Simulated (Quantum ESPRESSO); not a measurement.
Some values are withheld and marked by numbers in brackets.

**Bands by layer and vacuum level of the (100) face of rock-salt MgO (16-atom slab)**

The cell holds 16 atoms: 8 Mg and 8 O. Cell: a = 2.982 Å, b = 4.217 Å, c = 30.759 Å, α = 90.0°, β = 90.0°, γ = 135.0°. It derives from MgO. How the cell was made: stoichiometric; both faces alike; atoms in the cell: 16.; then relaxed. Regions: L1, 2 atoms (1 O and 1 Mg); L2, 2 atoms (1 O and 1 Mg); L3, 2 atoms (1 O and 1 Mg); mid, 4 atoms (2 Mg and 2 O); rest, 6 atoms (3 Mg and 3 O). Vacuum lies along c.

- method: DFT, PBEsol, plane waves, ultrasoft GBRV pseudopotentials, scalar-relativistic
- program: Quantum ESPRESSO 7.5
- settings of one run: cutoff 544.2 eV, 12×12×1 k-mesh, fd occupations, smearing width 0.02 eV, gbrv-pbesol-1.5, 77 bands, photon energies (21.2, 60, 1486.7, 8047.8, 9251.7) eV, gaussian fwhm 0.15 eV, lorentzian fwhm at zero 0.05 eV, sample temperature 77 K, light unpolarised, analyser angle 54.7 deg from the beam (unpolarised) or the polarisation (linear), emission gaussian fwhm 0.3 eV, DOS method Gaussian
- notes: The affinity uses the Kohn–Sham gap, which is too small, so the true affinity is lower and the true ionisation potential usually higher.
- ionisation potential: [1]
- electron affinity (Kohn–Sham): 1.53 eV
- states held at the top: -0.25 eV at (0,½) (50 % on each face); -0.56 eV at (½,0) (49 % on each face); -0.69 eV at (0,½) (50 % on each face)

Q: Give the missing entries.

[1] ionisation potential (MgO): 5.28 eV. The valence top of the (100) face of rock-salt MgO (16-atom slab) lies 5.28 eV below the vacuum and the lowest empty level 1.53 eV.

Wall times in the study that this comes from, which may hold more runs than are used here (PBEsol, MgO, 16 atoms, cutoff 544.2 eV), on shared hosts:

| program | run | k-mesh | hardware | wall time |
| --- | --- | --- | --- | --- |
| Quantum ESPRESSO's pw.x | relaxation of atoms | 10×10×1 | 4 MPI ranks of Arm Neoverse V1 | 12 min |
| Quantum ESPRESSO's pw.x | SCF | 12×12×1 | 4 MPI ranks of Arm Neoverse V1 | 5.8 min |
| Quantum ESPRESSO's pp.x and average.x | post-processing | 12×12×1 | 1 thread of Arm Neoverse V1 | 2.2 s |
| Quantum ESPRESSO's projwfc.x | projections | 12×12×1 | 4 MPI ranks of Arm Neoverse V1 | 3 s |
| Quantum ESPRESSO's pw.x | bands at fixed density | – | 4 MPI ranks of Arm Neoverse V1 | 1.7 min |

Each time is that of one step. Some steps read the files of earlier runs, which need not all be listed here.

[Hosts, paths, dates, database ids (printed as entryN), source tags and the programs' standing remarks are cut or masked in the printed files.]

[Maps of the electrostatic potential energy from the unnamed code leave out the sawtooth potential of an applied field or a dipole correction, so their vacuum need not be flat; work functions include it.]
